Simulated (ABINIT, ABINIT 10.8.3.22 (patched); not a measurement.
**Na2H6Pt (Fm-3m): one start, several treatments of the self-energy**

Wanted: the gap of Na2H6Pt (Fm-3m) under several approximations, with cost.

Method: PBEsol and many-body steps on it, plane waves, in ABINIT 10.8.3.22 (patched build).

## 1. The starting structure

It takes space group Fm-3m (No. 225, cubic). The conventional cell has a = 7.259 Å, b = 7.259 Å, c = 7.259 Å, α = 90.00°, β = 90.00°, γ = 90.00°. Na has 12 H at 2.57 Å nearest. Nearest to H lie 1 Pt at 1.64 Å and 4 H at 2.32 Å and 4 Na at 2.57 Å. Nearest to Pt lie 6 H at 1.64 Å. Farther neighbours are not listed.

The cell and positions are those that the Materials Project relaxed with its own functionals (PBE, PBE+U or r2SCAN), kept fixed. Spin-orbit coupling is left out unless a step names it.

## 2. Empty states on the mesh, 2×2×2 mesh, 101 bands

This step: ABINIT 10.8.3.22 (patched build); DFT, PBEsol, plane waves, norm-conserving pseudopotentials.

The sums over transitions need many empty states on a uniform mesh; this step solves for them.

run.abi

```
acell 3*1.0 Angstrom
rprim 
  0.000000000000 3.629315950000 3.629315950000
  3.629315950000 0.000000000000 3.629315950000
  3.629315950000 3.629315950000 0.000000000000
ntypat 3
znucl 11 1 78
natom 9
typat 1 1 2 2 2 2 2 2 3
xred 
  0.750000000000 0.750000000000 0.750000000000
  0.250000000000 0.250000000000 0.250000000000
  0.774464350000 0.774464350000 0.225535650000
  0.225535650000 0.774464350000 0.225535650000
  0.774464350000 0.225535650000 0.225535650000
  0.225535650000 0.225535650000 0.774464350000
  0.774464350000 0.225535650000 0.774464350000
  0.225535650000 0.774464350000 0.774464350000
  0.000000000000 0.000000000000 0.000000000000
pp_dirpath "pseudos"
pseudos "Na.upf, H.upf, Pt.upf"
ecut 38
ngkpt 2 2 2
nshiftk 1
shiftk 0 0 0
kptopt 1
chksymbreak 0
iscf -2
irdden 1
istwfk *1
nband 101
nbdbuf 8
tolwfr 1e-09
nstep 60
prtvol 0
indata_prefix "in"
outdata_prefix "out"
tmpdata_prefix "tmp"
```

Launch:

```sh
> abinit run.abi > log
```

Numbers of over 12 decimals in the logs are rounded to 6 here.

The log of the run:

```text
.Version 10.8.3.22 of ABINIT. v10.8.2 released Aug 2026.

 Symmetries : space group Fm -3 m (#225); Bravais cF (face-center cubic)
[... echo of the input left out ...]
== DATASET  1 ==================================================================
-   mpi_nproc: 1, omp_nthreads: -1 (-1 if OMP is not activated)

--- !DatasetInfo
iteration_state: {dtset: 1, }
dimensions: {natom: 9, nkpt: 3, mband: 101, nsppol: 1, nspinor: 1, nspden: 1, mpw: 7239, }
cutoff_energies: {ecut:  38.0, pawecutdg:  -1.0, }
[...]
1.50644    1.56064    1.58141    1.58141    1.58141    1.66370    1.66370    1.66943
   1.66943    1.66943    1.75041    1.75041    1.75041    1.81227    1.81227    1.81227
   1.81418    1.81418    1.83829    1.83829    1.83829
 prteigrs : prtvol=0 or 1, do not print more k-points.

== END DATASET(S) ==============================================================
================================================================================

 -outvars: echo values of variables after computation  --------
            nband         101
             nkpt           3
          spgroup         225
 [... the other variables as echoed above ...]

 Calculation completed.
```

Elapsed: 71 s, on 1 MPI rank of Arm Neoverse V1, shared host; peak memory 0.1 GiB.

This step gave:

| Property | Result |
| --- | --- |
| gap | 3.477 eV |
| k of the valence top | 0.5, 0, 0 |
| k of the conduction bottom | 0.5, 0.5, 0 |
| least direct gap | 4.230 eV |
| k points computed | 3 |
| lowest point of the top converged band, above the valence top | 44.56 eV |

On this mesh the gap is 3.477 eV.

The density comes from a self-consistent run that is not shown.

## 3. Screening, 2×2×2 mesh, 93 bands, screening to 122.5 eV

The RPA dielectric matrix is built and inverted for each q.

This step: RPA screening on PBEsol, plane waves, norm-conserving pseudopotentials.

Changes to run.abi since step 2:

```diff
@@ -27,10 +27,11 @@
 chksymbreak 0
-iscf -2
-irdden 1
 istwfk *1
-nband 101
-nbdbuf 8
-tolwfr 1e-09
-nstep 60
-prtvol 0
+occopt 1
+irdwfk 1
+optdriver 3
+nband 93
+ecuteps 4.5
+inclvkb 2
+awtr 1
+symchi 1
 indata_prefix "in"
```

Launch:

```sh
> abinit run.abi > log
```

The log of the run:

```text
.Version 10.8.3.22 of ABINIT. v10.8.2 released Aug 2026.

 Symmetries : space group Fm -3 m (#225); Bravais cF (face-center cubic)
[... echo of the input left out ...]
== DATASET  1 ==================================================================
-   mpi_nproc: 1, omp_nthreads: -1 (-1 if OMP is not activated)

--- !DatasetInfo
iteration_state: {dtset: 1, }
dimensions: {natom: 9, nkpt: 3, mband: 93, nsppol: 1, nspinor: 1, nspden: 1, mpw: 7239, }
cutoff_energies: {ecut:  38.0, pawecutdg:  -1.0, }
electrons: {nelect:   4.20000000E+01, charge:   0.00000000E+00, occopt:   1.00000000E+00, tsmear:   1.00000000E-02, }

 SCREENING: Calculation of the susceptibility and dielectric matrices

 Based on a program developped by R.W. Godby, V. Olevano, G. Onida, and L. Reining.
 Incorporated in ABINIT by V. Olevano, G.-M. Rignanese, and M. Torrent.
.Using double precision arithmetic ; gwpc =  8

[... cell and pseudopotentials left out ...]
--------------------------------------------------------------------------------

 ==== K-mesh for the wavefunctions ====
 Number of points in the irreducible wedge :     3
[... list of points left out ...]
 Together with 48 symmetry operations and time-reversal symmetry
 yields     8 points in the full Brillouin Zone.

 ==== Q-mesh for the screening function ====
 Number of points in the irreducible wedge :     3
[... list of points left out ...]
 Together with 48 symmetry operations and time-reversal symmetry
 yields     8 points in the full Brillouin Zone.

 setmesh: FFT mesh size selected  =    36x   36x   36
          total number of points  =        46656

 vcoul_init : cutoff-mode = AUXILIARY_FUNCTION
 q-points for optical limit:   1
     1)      0.000010    0.000020    0.000030

- screening: taking advantage of time-reversal symmetry
- Maximum band index for partially occupied states nbvw = 21
- Remaining bands to be divided among processors   nbcw = 72
- Number of bands treated by each node ~72

 Number of electrons calculated from density =   42.0000; Expected =   42.0000
 average of density, n =  0.065095
 r_s =    1.5421
 omega_plasma =   24.6110 [eV]

 calculating chi0 at frequencies [eV] :
  1    0.000000E+00    0.000000E+00
  2    0.000000E+00    2.461103E+01

--------------------------------------------------------------------------------
  q-point number  1        q = ( 0.000000, 0.000000, 0.000000) [r.l.u.]
--------------------------------------------------------------------------------
[... chi0 elements left out ...]
 For q-point:  0.000010 0.000020 0.000030
  dielectric constant =   3.9094
  dielectric constant without local fields =   4.8767

  Average fulfillment of the sum rule on Im[epsilon] for q-point    1 :     46.47  [%]
[... wings left out ...]
  q-point number  2        q = ( 0.500000, 0.000000, 0.000000) [r.l.u.]
--------------------------------------------------------------------------------
[... chi0 elements left out ...]
  Average fulfillment of the sum rule on Im[epsilon] for q-point    2 :     53.09  [%]

 [... 1 further q-points ...]
```

The job ended after 37 s (1 MPI rank; peak memory 0.43 GiB).

This step gave:

| Item | Value |
| --- | --- |
| ε∞ with local fields, on this mesh, along the program's q direction | 3.909 |
| the same without local fields | 4.877 |
| plasma frequency | 24.61 eV |
| plane waves in the screening matrix | 283 |

Local fields lower ε∞ by 20 %. On a Γ-centred mesh this coarse the value itself is usually too large, while a short band sum pulls it down.

## 4. G0W0, Godby-Needs plasmon pole

The self-energy is evaluated for the states that the input lists, and the levels follow from it, in one-shot runs by the linearised quasiparticle equation.

This step: G0W0 on PBEsol, plane waves, norm-conserving pseudopotentials.

Changes to run.abi since step 3:

```diff
@@ -30,8 +30,19 @@
 irdwfk 1
-optdriver 3
+optdriver 4
 nband 93
+gwcalctyp 0
+ecutsigx 38
+symsigma 1
+nkptgw 3
+kptgw 
+  0.5000000000 0.0000000000 0.0000000000
+  0.5000000000 0.5000000000 0.0000000000
+  0.0000000000 0.0000000000 0.0000000000
+bdgw 
+  20 23
+  20 23
+  19 24
 ecuteps 4.5
-inclvkb 2
-awtr 1
-symchi 1
+irdscr 1
+ppmodel 1
 indata_prefix "in"
```

Launch:

```sh
> abinit run.abi > log
```

The log of the run:

```text
.Version 10.8.3.22 of ABINIT. v10.8.2 released Aug 2026.

 Symmetries : space group Fm -3 m (#225); Bravais cF (face-center cubic)
[... echo of the input left out ...]
== DATASET  1 ==================================================================
-   mpi_nproc: 1, omp_nthreads: -1 (-1 if OMP is not activated)

--- !DatasetInfo
iteration_state: {dtset: 1, }
dimensions: {natom: 9, nkpt: 3, mband: 93, nsppol: 1, nspinor: 1, nspden: 1, mpw: 7239, }
cutoff_energies: {ecut:  38.0, pawecutdg:  -1.0, }
electrons: {nelect:   4.20000000E+01, charge:   0.00000000E+00, occopt:   1.00000000E+00, tsmear:   1.00000000E-02, }

 SIGMA: Calculation of the GW corrections

 Based on a program developped by R.W. Godby, V. Olevano, G. Onida, and L. Reining.
 Incorporated in ABINIT by V. Olevano, G.-M. Rignanese, and M. Torrent.
.Using double precision arithmetic ; gwpc =  8

[... cell and pseudopotentials left out ...]
--------------------------------------------------------------------------------

 ==== K-mesh for the wavefunctions ====
 Number of points in the irreducible wedge :     3
[... list of points left out ...]
 Together with 48 symmetry operations and time-reversal symmetry
 yields     8 points in the full Brillouin Zone.

 ==== Q-mesh for screening function ====
 Number of points in the irreducible wedge :     3
[... list of points left out ...]
 Together with 48 symmetry operations and time-reversal symmetry
 yields     8 points in the full Brillouin Zone.

 vcoul_init : cutoff-mode = AUXILIARY_FUNCTION
 q-points for optical limit:   1
     1)      0.000010    0.000020    0.000030
 setmesh: FFT mesh size selected  =    54x   54x   54
          total number of points  =       157464

 Number of electrons calculated from density =   42.0000; Expected =   42.0000
 average of density, n =  0.065095
 r_s =    1.5421
 omega_plasma =   24.6110 [eV]

 === KS Band Gaps ===
  >>>> For spin  1
   Minimum direct gap =   4.2302 [eV], located at k-point      :   0.5000  0.5000  0.0000
   Fundamental gap    =   3.4770 [eV], Top of valence bands at :   0.5000  0.0000  0.0000
                                       Bottom of conduction at :   0.5000  0.5000  0.0000
 SIGMA fundamental parameters:
 PLASMON POLE MODEL  1
 number of plane-waves for SigmaX                 7239
 number of plane-waves for SigmaC and W            283
 number of plane-waves for wavefunctions          7239
 number of bands                                    93
 number of independent spin polarizations            1
 number of spinorial components                      1
 number of k-points in IBZ                           3
 number of q-points in IBZ                           3
 number of symmetry operations                      48
 number of k-points in BZ                            8
 number of q-points in BZ                            8
 number of frequencies for dSigma/dE                 9
 frequency step for dSigma/dE [eV]                0.25
 number of omega for Sigma on real axis              0
 max omega for Sigma on real axis  [eV]           0.00
 zcut for avoiding poles [eV]                     0.10

 EPSILON^-1 parameters (SCR file):
 dimension of the eps^-1 matrix on file            283
 dimension of the eps^-1 matrix used               283
 number of plane-waves for wavefunctions          7239
 number of bands                                    93
 number of q-points in IBZ                           3
 number of frequencies                               2
 number of real frequencies                          1
 number of imag frequencies                          1

 matrix elements of self-energy operator (all in [eV])

 Perturbative Calculation

--- !SelfEnergy_ee
iteration_state: {dtset: 1, }
kpoint     : [   0.500,    0.000,    0.000, ]
spin       : 1
KS_gap     :    5.764
QP_gap     :    8.170
Delta_QP_KS:    2.406
data: !SigmaeeData |
     Band     E0 <VxcDFT>   SigX SigC(E0)      Z dSigC/dE  Sig(E)    E-E0       E
       20   0.376 -12.057 -15.082   1.990   0.818  -0.222 -12.904  -0.848  -0.471
       21   0.376 -12.057 -15.082   1.990   0.818  -0.222 -12.904  -0.848  -0.471
       22   6.140 -13.082  -8.609  -2.597   0.830  -0.204 -11.524   1.558   7.698
       23   6.140 -13.082  -8.609  -2.597   0.830  -0.204 -11.524   1.558   7.698

--- !SelfEnergy_ee
iteration_state: {dtset: 1, }
kpoint     : [   0.500,    0.500,    0.000, ]
spin       : 1
KS_gap     :    4.230
QP_gap     :    6.503
Delta_QP_KS:    2.272
data: !SigmaeeData |
     Band     E0 <VxcDFT>   SigX SigC(E0)      Z dSigC/dE  Sig(E)    E-E0       E
       20  -0.377 -11.502 -14.676   2.023   0.817  -0.224 -12.443  -0.941  -1.318
       21  -0.377 -11.502 -14.676   2.023   0.817  -0.224 -12.443  -0.941  -1.318
[...]
--- !SelfEnergy_ee
iteration_state: {dtset: 1, }
kpoint     : [   0.000,    0.000,    0.000, ]
spin       : 1
KS_gap     :    6.027
QP_gap     :    8.151
Delta_QP_KS:    2.124
data: !SigmaeeData |
     Band     E0 <VxcDFT>   SigX SigC(E0)      Z dSigC/dE  Sig(E)    E-E0       E
[...]
22   6.208  -9.104  -4.455  -3.180   0.846  -0.182  -7.861   1.243   7.451
       23   7.740 -14.734  -9.766  -2.745   0.820  -0.219 -12.911   1.823   9.563
       24   7.740 -14.734  -9.766  -2.745   0.820  -0.219 -12.911   1.823   9.563

 New Fermi energy :        8.660341E-02 Ha ,    2.356599E+00 eV

 === QP Band Gaps ===
  >>>> For spin  1
   Minimum direct gap =   6.5026 [eV], located at k-point      :   0.5000  0.5000  0.0000
   Fundamental gap    =   5.6562 [eV], Top of valence bands at :   0.5000  0.0000  0.0000
                                       Bottom of conduction at :   0.5000  0.5000  0.0000

== END DATASET(S) ==============================================================
================================================================================

 -outvars: echo values of variables after computation  --------
           etotal      0.0000000000E+00
            nband          93
             nkpt           3
          spgroup         225
 [... the other variables as echoed above ...]

 Calculation completed.
```

The job ended after 26 s (1 MPI rank; peak memory 0.35 GiB).

This step gave:

```yaml
g0w0_gap_on_the_points_computed: 5.656 eV
starting_gap_on_the_mesh: 3.477 eV
k_of_the_valence_top: 0.5, 0, 0
k_of_the_conduction_bottom: 0.5, 0.5, 0
z_at_the_valence_top: 0.818
z_at_the_conduction_bottom: 0.838
least_direct_g0w0_gap_on_the_computed_points: 6.503 eV
```

The gap on the mesh goes from 3.48 eV to 5.66 eV, a correction of +2.18 eV.

## 5. G0W0, Hybertsen-Louie plasmon pole

Changes to run.abi since step 4:

```diff
@@ -46,3 +46,3 @@
 irdscr 1
-ppmodel 1
+ppmodel 2
 indata_prefix "in"
```

Launch:

```sh
> abinit run.abi > log
```

The log of the run:

```text
.Version 10.8.3.22 of ABINIT. v10.8.2 released Aug 2026.

 Symmetries : space group Fm -3 m (#225); Bravais cF (face-center cubic)
[... echo of the input left out ...]
== DATASET  1 ==================================================================
-   mpi_nproc: 1, omp_nthreads: -1 (-1 if OMP is not activated)

--- !DatasetInfo
iteration_state: {dtset: 1, }
dimensions: {natom: 9, nkpt: 3, mband: 93, nsppol: 1, nspinor: 1, nspden: 1, mpw: 7239, }
cutoff_energies: {ecut:  38.0, pawecutdg:  -1.0, }
electrons: {nelect:   4.20000000E+01, charge:   0.00000000E+00, occopt:   1.00000000E+00, tsmear:   1.00000000E-02, }

 SIGMA: Calculation of the GW corrections

 Based on a program developped by R.W. Godby, V. Olevano, G. Onida, and L. Reining.
 Incorporated in ABINIT by V. Olevano, G.-M. Rignanese, and M. Torrent.
.Using double precision arithmetic ; gwpc =  8

[... cell and pseudopotentials left out ...]
--------------------------------------------------------------------------------

 ==== K-mesh for the wavefunctions ====
 Number of points in the irreducible wedge :     3
[... list of points left out ...]
 Together with 48 symmetry operations and time-reversal symmetry
 yields     8 points in the full Brillouin Zone.

 ==== Q-mesh for screening function ====
 Number of points in the irreducible wedge :     3
[... list of points left out ...]
 Together with 48 symmetry operations and time-reversal symmetry
 yields     8 points in the full Brillouin Zone.

 vcoul_init : cutoff-mode = AUXILIARY_FUNCTION
 q-points for optical limit:   1
     1)      0.000010    0.000020    0.000030
 setmesh: FFT mesh size selected  =    54x   54x   54
          total number of points  =       157464

 Number of electrons calculated from density =   42.0000; Expected =   42.0000
[...]
Perturbative Calculation

--- !SelfEnergy_ee
iteration_state: {dtset: 1, }
kpoint     : [   0.500,    0.000,    0.000, ]
spin       : 1
KS_gap     :    5.764
QP_gap     :    8.505
Delta_QP_KS:    2.741
data: !SigmaeeData |
     Band     E0 <VxcDFT>   SigX SigC(E0)      Z dSigC/dE  Sig(E)    E-E0       E
       20   0.376 -12.057 -15.082   1.710   0.879  -0.138 -13.212  -1.156  -0.779
       21   0.376 -12.057 -15.082   1.710   0.879  -0.138 -13.212  -1.156  -0.779
       22   6.140 -13.082  -8.609  -2.689   0.888  -0.126 -11.496   1.586   7.726
[...]
--- !SelfEnergy_ee
iteration_state: {dtset: 1, }
kpoint     : [   0.500,    0.500,    0.000, ]
spin       : 1
KS_gap     :    4.230
QP_gap     :    6.885
Delta_QP_KS:    2.655
data: !SigmaeeData |
     Band     E0 <VxcDFT>   SigX SigC(E0)      Z dSigC/dE  Sig(E)    E-E0       E
[...]
--- !SelfEnergy_ee
iteration_state: {dtset: 1, }
kpoint     : [   0.000,    0.000,    0.000, ]
spin       : 1
KS_gap     :    6.027
QP_gap     :    8.505
Delta_QP_KS:    2.478
data: !SigmaeeData |
     Band     E0 <VxcDFT>   SigX SigC(E0)      Z dSigC/dE  Sig(E)    E-E0       E
[...]
23   7.740 -14.734  -9.766  -2.763   0.883  -0.132 -12.786   1.948   9.688
       24   7.740 -14.734  -9.766  -2.763   0.883  -0.132 -12.786   1.948   9.688

 New Fermi energy :        8.175509E-02 Ha ,    2.224669E+00 eV

 === QP Band Gaps ===
  >>>> For spin  1
   Minimum direct gap =   6.8849 [eV], located at k-point      :   0.5000  0.5000  0.0000
   Fundamental gap    =   6.0078 [eV], Top of valence bands at :   0.5000  0.0000  0.0000
                                       Bottom of conduction at :   0.5000  0.5000  0.0000

== END DATASET(S) ==============================================================
================================================================================

 -outvars: echo values of variables after computation  --------
           etotal      0.0000000000E+00
            nband          93
             nkpt           3
          spgroup         225
 [... the other variables as echoed above ...]

 Calculation completed.
```

Run time: 25 s. Hardware: 1 MPI rank; peak memory 0.36 GiB.

This step gave:

```yaml
g0w0_gap_on_the_points_computed: 6.008 eV
starting_gap_on_the_mesh: 3.477 eV
k_of_the_valence_top: 0.5, 0, 0
k_of_the_conduction_bottom: 0.5, 0.5, 0
z_at_the_valence_top: 0.879
z_at_the_conduction_bottom: 0.893
least_direct_g0w0_gap_on_the_computed_points: 6.885 eV
```

Against G0W0 in ABINIT (2×2×2 mesh, 93 bands, screening to 122.5 eV, Godby-Needs plasmon pole), the gap moves by +0.352 eV.

## 6. G0W0, von der Linden-Horsch plasmon pole

Changes to run.abi since step 5:

```diff
@@ -46,3 +46,3 @@
 irdscr 1
-ppmodel 2
+ppmodel 3
 indata_prefix "in"
```

Launch:

```sh
> abinit run.abi > log
```

The log of the run:

```text
.Version 10.8.3.22 of ABINIT. v10.8.2 released Aug 2026.

 Symmetries : space group Fm -3 m (#225); Bravais cF (face-center cubic)
[... echo of the input left out ...]
== DATASET  1 ==================================================================
-   mpi_nproc: 1, omp_nthreads: -1 (-1 if OMP is not activated)

--- !DatasetInfo
iteration_state: {dtset: 1, }
dimensions: {natom: 9, nkpt: 3, mband: 93, nsppol: 1, nspinor: 1, nspden: 1, mpw: 7239, }
cutoff_energies: {ecut:  38.0, pawecutdg:  -1.0, }
[...]
Minimum direct gap =   6.7795 [eV], located at k-point      :   0.5000  0.5000  0.0000
   Fundamental gap    =   5.8972 [eV], Top of valence bands at :   0.5000  0.0000  0.0000
                                       Bottom of conduction at :   0.5000  0.5000  0.0000

== END DATASET(S) ==============================================================
================================================================================

 -outvars: echo values of variables after computation  --------
           etotal      0.0000000000E+00
            nband          93
             nkpt           3
          spgroup         225
 [... the other variables as echoed above ...]

 Calculation completed.
```

The job ended after 13 s (1 MPI rank; peak memory 0.35 GiB).

Numbers from this step:

```
G0W0 gap on the points computed              : 5.898 eV
starting gap on the mesh                     : 3.477 eV
k of the valence top                         : 0.5, 0, 0
k of the conduction bottom                   : 0.5, 0.5, 0
least direct G0W0 gap on the computed points : 6.78 eV
```

Against G0W0 in ABINIT (2×2×2 mesh, 93 bands, screening to 122.5 eV, Godby-Needs plasmon pole), the gap moves by +0.242 eV.

(Part 1 of 3 ends here.)

[Paths, hosts, dates, memory and timing lines, banners, echoed tables and standing remarks are left out of the program output.]

[Logs are printed without paths, hosts, clocks, repeated set-up lines and the standing remarks that a program may print on its own settings, such as how far it seeks lower states.]

[Runs of the session that timed out or met a known fault of the program may be left out.]

[Hosts, paths, dates, database ids (printed as entryN), source tags and the programs' standing remarks are cut or masked in the printed files.]

[G0W0 gaps are taken among the corrected bands and points alone; a level outside them can change the order at an edge.]

[Where the unnamed code stands beside ABINIT at settings called matched, ABINIT's density can come from a denser mesh and the files from another edition; pairs whose starting gaps differed by over 0.03 eV were left out, so agreement reads better than it is.]
